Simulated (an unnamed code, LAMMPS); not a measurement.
## Molecular dynamics of liquid acetonitrile at 298 K (114 atoms)

Wanted: a short trajectory of liquid acetonitrile at 298 K (114 atoms) with its pair distributions.

Method: Kohn-Sham DFT, PBE+D4, PAW (set soft_2), plane waves, in the unnamed code.

This is a report of a sequence of runs, with most program output left out.

## Step 1: Starting point

The cell holds 114 atoms: 38 C, 19 N and 57 H. Its edges and angles: a = 11.832 Å, b = 11.832 Å, c = 11.832 Å, α = 90.0°, β = 90.0°, γ = 90.0°. 19 acetonitrile placed at random, at 0.782 g/cm³; overlaps pushed apart, then 10 ps at 398 K with MMFF94 bonds, angles, torsions, charges and radii (Halgren, J. Comput. Chem. 17, 490 (1996)) in harmonic and 12-6 forms. Snapshot after 20 ps at 298 K and fixed volume.

Before any run, some limits are plain. The network of contacts between molecules at the start is that of the classical potential that made the cell. The density was typed from a rule of thumb and may lie off the real one at this temperature. Sampling is at Γ alone, for a cell whose shortest periodic width is 12 Å.

## Step 2: The classical run that made the cell

A classical potential makes the cell.

This step: classical MD, MMFF94 bonds, angles, torsions, charges and radii (Halgren, J. Comput. Chem. 17, 490 (1996)) in harmonic and 12-6 forms (LAMMPS 22 Jul 2025 - Update 4).

Contents of in.lmp:

```
# liquid acetonitrile
units real
atom_style full
boundary p p p
bond_style harmonic
angle_style harmonic
dihedral_style opls
improper_style harmonic
special_bonds lj 0 0 0.5 coul 0 0 0.75
read_data data.lmp
neigh_modify delay 0 every 1 check yes one 4000
comm_modify cutoff 12.0
timestep 0.5
thermo_style custom step time temp pe press density
thermo_modify norm yes
# push overlapping molecules apart
pair_style soft 2.6
pair_coeff * * 0.0
variable a equal ramp(1,60)
fix ad all adapt 1 pair soft a * * v_a
velocity all create 398 704968 mom yes dist gaussian
fix lim all nve/limit 0.03
fix lan all langevin 398 398 50 704969 zero yes
thermo 1000
run 3000 post no
unfix ad
pair_style lj/cut/coul/long 9.0
pair_modify mix arithmetic tail yes
pair_coeff 1 1 0.0678 3.3680   # C
pair_coeff 2 2 0.0678 3.5530   # C
pair_coeff 3 3 0.0721 3.3270   # N
pair_coeff 4 4 0.0216 2.5400   # H
kspace_style pppm 1.0e-4
thermo 100
# [... 16 lines left out ...]
compute msd all msd com yes
thermo 5000
fix md all nvt temp 298 298 100
run 20000 post no
print "== T298: mean square displacement over the hold $(c_msd[4]:%.2f) A^2"
unfix md
uncompute msd
write_dump all custom T298.dump id type xs ys zs modify sort id
```

The run is started by

```bash
> lmp -in in.lmp -log none -nocite
```

The input also reads data.lmp (atoms, bonds and types; not printed here).

## Step 3: Single point at the start

A single point comes first, to see the forces before anything moves.

Contents of input.yaml:

```yaml
crystal:
  lattice:
    - [11.83169, 0.0, 0.0]
    - [0.0, 11.83169, 0.0]
    - [0.0, 0.0, 11.83169]
  atoms:
    - { symbol: C, position: [0.60322, 0.45921, 0.44623] }
    - { symbol: C, position: [0.66418, 0.35169, 0.46722] }
    - { symbol: "N", position: [0.72451, 0.27862, 0.48626] }
    - { symbol: H, position: [0.64698, 0.53446, 0.47905] }
    - { symbol: H, position: [0.52643, 0.45634, 0.496] }
    - { symbol: H, position: [0.58305, 0.46442, 0.35817] }
    - { symbol: C, position: [0.49348, 0.59746, 0.94773] }
    - { symbol: C, position: [0.51343, 0.54854, 0.83613] }
    - { symbol: "N", position: [0.53376, 0.5176, 0.74386] }
    - { symbol: H, position: [0.57535, 0.59642, 0.99135] }
    - { symbol: H, position: [0.42613, 0.55852, 0.9902] }
    - { symbol: H, position: [0.47476, 0.6873, 0.94263] }
    - { symbol: C, position: [0.58341, 0.2178, 0.08421] }
    - { symbol: C, position: [0.46496, 0.20764, 0.06548] }
    - { symbol: "N", position: [0.36711, 0.2079, 0.05949] }
    - { symbol: H, position: [0.59684, 0.26583, 0.15697] }
    - { symbol: H, position: [0.6346, 0.25517, 0.01818] }
    - { symbol: H, position: [0.62034, 0.13251, 0.10124] }
    - { symbol: C, position: [0.73679, 0.99239, 0.37538] }
    - { symbol: C, position: [0.61994, 0.01211, 0.33848] }
    - { symbol: "N", position: [0.52606, 0.03636, 0.31665] }
    - { symbol: H, position: [0.72837, 0.94069, 0.45363] }
    - { symbol: H, position: [0.7788, 0.07427, 0.38787] }
    - { symbol: H, position: [0.79022, 0.94985, 0.31104] }
    - { symbol: C, position: [0.99467, 0.46398, 0.47923] }
    - { symbol: C, position: [0.91227, 0.55055, 0.45638] }
    - { symbol: "N", position: [0.84493, 0.61965, 0.44655] }
    - { symbol: H, position: [0.95431, 0.38307, 0.48382] }
    - { symbol: H, position: [0.03335, 0.47993, 0.56064] }
    - { symbol: H, position: [0.05749, 0.46308, 0.40997] }
    - { symbol: C, position: [0.80683, 0.60969, 0.14854] }
    - { symbol: C, position: [0.89143, 0.51674, 0.16848] }
    - { symbol: "N", position: [0.95499, 0.44568, 0.19459] }
    - { symbol: H, position: [0.73549, 0.60049, 0.20607] }
    - { symbol: H, position: [0.7863, 0.60732, 0.06131] }
    - { symbol: H, position: [0.83329, 0.69425, 0.16248] }
    - { symbol: C, position: [0.19571, 0.5815, 0.16946] }
    - { symbol: C, position: [0.29856, 0.54346, 0.2275] }
    - { symbol: "N", position: [0.37689, 0.50285, 0.2717] }
    - { symbol: H, position: [0.13446, 0.61773, 0.22724] }
    - { symbol: H, position: [0.16298, 0.5024, 0.12867] }
    - { symbol: H, position: [0.21746, 0.64397, 0.10463] }
    - { symbol: C, position: [0.30621, 0.28612, 0.80176] }
    - { symbol: C, position: [0.25538, 0.38044, 0.85616] }
    - { symbol: "N", position: [0.23374, 0.45275, 0.92235] }
    - { symbol: H, position: [0.35042, 0.2435, 0.85542] }
    - { symbol: H, position: [0.37803, 0.31117, 0.74785] }
    - { symbol: H, position: [0.23972, 0.24, 0.75343] }
    - { symbol: C, position: [0.09257, 0.24655, 0.07896] }
    - { symbol: C, position: [0.02995, 0.17725, 0.16119] }
    - { symbol: "N", position: [0.99595, 0.11673, 0.23278] }
    - { symbol: H, position: [0.15641, 0.18959, 0.03481] }
    - { symbol: H, position: [0.13798, 0.31075, 0.11697] }
    - { symbol: H, position: [0.04054, 0.28393, 0.01256] }
    - { symbol: C, position: [0.42964, 0.72863, 0.51662] }
    - { symbol: C, position: [0.31874, 0.6844, 0.5017] }
    - { symbol: "N", position: [0.22131, 0.66227, 0.48773] }
    - { symbol: H, position: [0.48315, 0.7006, 0.44698] }
    - { symbol: H, position: [0.4696, 0.72036, 0.59899] }
    - { symbol: H, position: [0.43268, 0.81936, 0.50727] }
    - { symbol: C, position: [0.01834, 0.83464, 0.33037] }
    - { symbol: C, position: [0.00297, 0.83545, 0.45142] }
    - { symbol: "N", position: [0.00194, 0.82674, 0.55088] }
    - { symbol: H, position: [0.10607, 0.85935, 0.31013] }
    - { symbol: H, position: [0.96591, 0.89403, 0.29179] }
    - { symbol: H, position: [0.9947, 0.74942, 0.296] }
    - { symbol: C, position: [0.12213, 0.68127, 0.82197] }
    - { symbol: C, position: [0.21013, 0.76794, 0.82239] }
    - { symbol: "N", position: [0.28769, 0.82401, 0.83719] }
    - { symbol: H, position: [0.07916, 0.66887, 0.90138] }
    - { symbol: H, position: [0.15171, 0.60371, 0.78775] }
    - { symbol: H, position: [0.05308, 0.712, 0.76756] }
    - { symbol: C, position: [0.9106, 0.97653, 0.94813] }
    - { symbol: C, position: [0.95888, 0.88107, 0.00795] }
    - { symbol: "N", position: [0.99594, 0.80225, 0.05246] }
    - { symbol: H, position: [0.8275, 0.00217, 0.98192] }
    - { symbol: H, position: [0.89036, 0.95376, 0.86465] }
    - { symbol: H, position: [0.96798, 0.04763, 0.95313] }
    [... 30 atom lines left out ...]
    - { symbol: C, position: [0.43866, 0.91946, 0.06018] }
    - { symbol: C, position: [0.54257, 0.86328, 0.09775] }
    - { symbol: "N", position: [0.61887, 0.80714, 0.10811] }
    - { symbol: H, position: [0.37231, 0.86188, 0.03168] }
    - { symbol: H, position: [0.45888, 0.97349, 0.98824] }
    - { symbol: H, position: [0.40359, 0.96488, 0.125] }
kpoints:
  mp_grid: { grid: [1, 1, 1] }
hamiltonian:
  xc: pbe
  dispersion: d4
scf:
  occupations: { method: fixed }
output:
  forces: true
```

The run is started by

```bash
> dft run input.yaml --threads 4 --pin off --max-ram 8192MiB --backend cpu --events-out ev --progress --plain --runs-dir out
```

It took 7.5 s on 4 threads of Intel Xeon 6975P-C (Granite Rapids), shared host; peak memory 1.5 GiB; 25 s of CPU time.

The run gave:

| Property | Result |
| --- | --- |
| free energy | -17736.6891 eV |
| free energy per atom | -155.5850 eV/atom |
| SCF cycles | 11 |
| r.m.s. force component | 1.086 eV/Å |
| longest force | 6.412 eV/Å |
| Fermi energy | -3.643 eV |

The r.m.s. force component of 1.1 eV/Å sets the starting point.

Neighbours are counted within 1.34 Å (H-C), 1.85 Å (C-C), 1.62 Å (C-N).

Length of the force by element and coordination:

```csv
element,coordination,atoms,mean length of the force (eV/Å),spread,least,most
C,all,38,2.02,1.22,0.261,6.37
C,2,19,2.07,1.22,0.261,4.83
C,4,19,1.98,1.21,0.567,6.37
H,all,57,1.02,0.925,0.149,6.41
N,all,19,1.82,1.05,0.335,4.46
```

## Step 4: Dynamics at 298 K

A Langevin thermostat couples each atom to a heat bath, at the price of damped dynamics. The time step is 0.5 fs, short enough for the stretching of bonds to hydrogen.

input.yaml, as its differences from that of step 3:

```diff
@@ -16 +16,8 @@
   forces: true
+md:
+  timestep: 0.5
+  n_steps: 400
+  ensemble: nvt_langevin
+  temperature: 298
+  initial_velocities: maxwell_boltzmann
+  seed: 9650
```

Run time: 28 min. Hardware: 4 threads; peak memory 1.6 GiB; 1.7 h of CPU time.

The program notes that it switched symmetry off.

Rows from the run:

```csv
time (fs),T (K),potential (meV/atom)
0.0,295,0.0
13.5,345,-4.1
26.5,348,-1.9
40.0,282,7.4
53.5,298,2.3
66.5,335,-1.6
80.0,333,-0.1
93.5,342,0.2
106.5,303,1.5
120.0,284,-1.4
133.5,302,-2.9
146.5,308,-7.1
160.0,314,-7.5
173.5,327,-5.8
186.5,287,-1.2
200.0,302,-2.6
```

Mean square displacement from the first frame to the last: C 0.29 Å², N 0.41 Å², H 1.9 Å².

The mean square displacement by time lag:

```csv
time lag (fs),C (Å²),H (Å²),N (Å²)
0.5,1.6e-5,2.1e-4,1.3e-5
4.5,0.00115,0.0136,9.8e-4
8.5,0.00352,0.0333,0.00313
12.5,0.00664,0.0548,0.00622
17.0,0.0108,0.0781,0.0108
21.0,0.0149,0.0929,0.0157
25.0,0.0191,0.117,0.0212
29.5,0.0244,0.154,0.0280
33.5,0.0297,0.191,0.0349
37.5,0.0356,0.234,0.0424
41.5,0.0415,0.272,0.0502
46.0,0.0482,0.317,0.0596
50.0,0.0542,0.362,0.0683
54.0,0.0597,0.406,0.0769
58.5,0.0658,0.458,0.0867
62.5,0.0714,0.501,0.0955
66.5,0.0772,0.542,0.105
70.5,0.0834,0.591,0.114
75.0,0.0909,0.650,0.125
79.0,0.0981,0.708,0.135
83.0,0.106,0.766,0.145
87.5,0.114,0.823,0.157
91.5,0.122,0.870,0.167
95.5,0.130,0.918,0.178
100.0,0.139,0.976,0.190
```

The drift taken off is the plain mean over atoms, not the centre of mass, so with hydrogen in the cell the heavy atoms' values at short lags are too large.

Over the second half of 200 fs the temperature averages 307 K with swings of 16 K r.m.s. From first frame to last H has the largest mean square displacement, 1.9 Å² at the end; the farthest move is 2.73 Å. The run spans 0.20 ps, too short for its means to be equilibrium values.

## Step 5: Structure statistics late in the run

The g(r) is a mean over the second half; what follows it is taken at the last frame.

Bonds before and after, by the cutoffs listed below:

```csv
pair,bonds before,bonds after,mean before (Å),mean after (Å),spread before (Å),spread after (Å)
H-C,57,57,1.087,1.103,0.032,0.028
C-C,19,19,1.454,1.450,0.024,0.026
C-N,19,19,1.165,1.160,0.019,0.015
```

Density 0.782 g/cm³, 14.53 Å³ an atom.

Mean of 14 frames. Pair distribution functions g(r), in bins of 0.2 Å:

```csv
r (Å),total,H-H,H-C,H-N,C-C,C-N,N-N
1.00,2.34,0.00,7.00,0.00,0.00,0.00,0.00
1.20,3.84,0.00,7.25,0.00,0.00,12.74,0.00
1.40,0.88,0.00,0.00,0.00,7.89,0.00,0.00
1.60,0.17,0.54,0.00,0.00,0.34,0.00,0.00
1.80,1.60,6.38,0.00,0.00,0.00,0.00,0.00
2.00,0.82,0.37,2.11,0.12,0.00,0.00,0.00
2.20,0.76,0.13,1.84,0.71,0.00,0.00,0.00
2.40,0.26,0.18,0.03,1.23,0.00,0.00,0.00
2.60,0.53,0.33,0.07,0.85,0.00,2.55,0.00
2.80,0.39,0.46,0.25,1.09,0.00,0.04,0.00
3.00,0.67,0.42,0.54,2.12,0.00,0.23,0.06
3.20,1.09,0.61,0.68,3.21,0.07,1.50,0.05
3.40,0.86,0.67,0.89,1.12,0.26,1.62,0.11
3.60,0.91,0.79,0.86,0.76,0.71,1.69,1.04
3.80,0.98,0.79,0.93,1.10,1.14,1.16,1.21
4.00,1.12,0.97,1.05,1.34,1.43,1.06,1.12
4.20,1.09,1.06,1.16,0.96,1.37,0.94,0.74
4.40,1.17,1.10,1.23,0.97,1.68,0.87,1.21
4.60,1.11,1.12,1.18,0.79,1.36,0.91,1.82
4.80,1.09,1.15,1.21,0.74,1.18,0.89,1.52
5.00,1.14,1.16,1.27,0.82,1.40,0.80,1.58
5.20,1.10,1.21,1.16,0.68,1.50,0.85,1.17
5.40,1.04,1.19,1.04,0.77,1.27,0.86,1.06
5.60,1.06,1.16,1.01,0.87,1.23,1.04,0.97
5.80,0.98,1.01,1.00,0.92,0.90,0.90,1.49
```

Bonds by pair of elements; cutoffs follow the first minimum of g(r), held within bounds set by covalent radii, and pairs that aren't listed don't count as bonded:

```csv
pair A-B,cutoff (Å),bonds,mean length (Å),spread (Å),shortest (Å),B about A,A about B
H-C,1.34,57,1.10,0.028,1.04,1,1.5
C-C,1.85,19,1.45,0.026,1.40,1,1
C-N,1.62,19,1.16,0.015,1.14,0.5,1
```

How many atoms have how many bonded neighbours:

```csv
element,mean,1,2,4
C,3,0,19,19
H,1,57,0,0
N,1,19,0,0
```

Bond angles, per cent of each kind in bins of 5°:

```csv
angle (°),H-C-H,C-C-H,C-C-N
100–105,24.6,15.8,0.0
105–110,36.8,38.6,0.0
110–115,26.3,26.3,0.0
115–120,10.5,19.3,0.0
120–125,1.8,0.0,0.0
125–130,0.0,0.0,0.0
130–135,0.0,0.0,0.0
135–140,0.0,0.0,0.0
140–145,0.0,0.0,0.0
145–150,0.0,0.0,0.0
150–155,0.0,0.0,0.0
155–160,0.0,0.0,0.0
160–165,0.0,0.0,0.0
165–170,0.0,0.0,26.3
170–175,0.0,0.0,57.9
175–180,0.0,0.0,15.8
```

Bond angles (no mean is given where the spread exceeds 20°):

```csv
angle,count,mean (°),spread (°)
H-C-H,57,109,4.7
C-C-H,57,110,4.9
C-C-N,19,172,3.3
```

Bond length by coordination (bonds to H left out):

```csv
element,coordination,atoms,mean bond length (Å)
C,2,19,1.30
C,4,19,1.45
```

First main peaks of g(r), for some of the pairs, lie near 1.8 Å (H-H), 1.1 Å (H-C), 1.4 Å (C-C) and 1.2 Å (C-N). Counting bonds as in the table, 50 % of C atoms have 2 and as many 4, all H atoms have 1 and all N atoms have 1 bonded neighbour. The H-C-H angle averages 109° with a spread of 5°.

[end of part 1 of 2]

[Logs are printed without paths, hosts, clocks, repeated set-up lines and the standing remarks that a program may print on its own settings, such as how far it seeks lower states.]

[Hosts, paths, dates, database ids (printed as entryN), source tags and the programs' standing remarks are cut or masked in the printed files.]

[The MMFF94 radii named for the starting cell were scaled by 0.96; in molecules described by MMFF94, hydrogen bound to N, O or S took a small fixed 12-6 site in their place.]
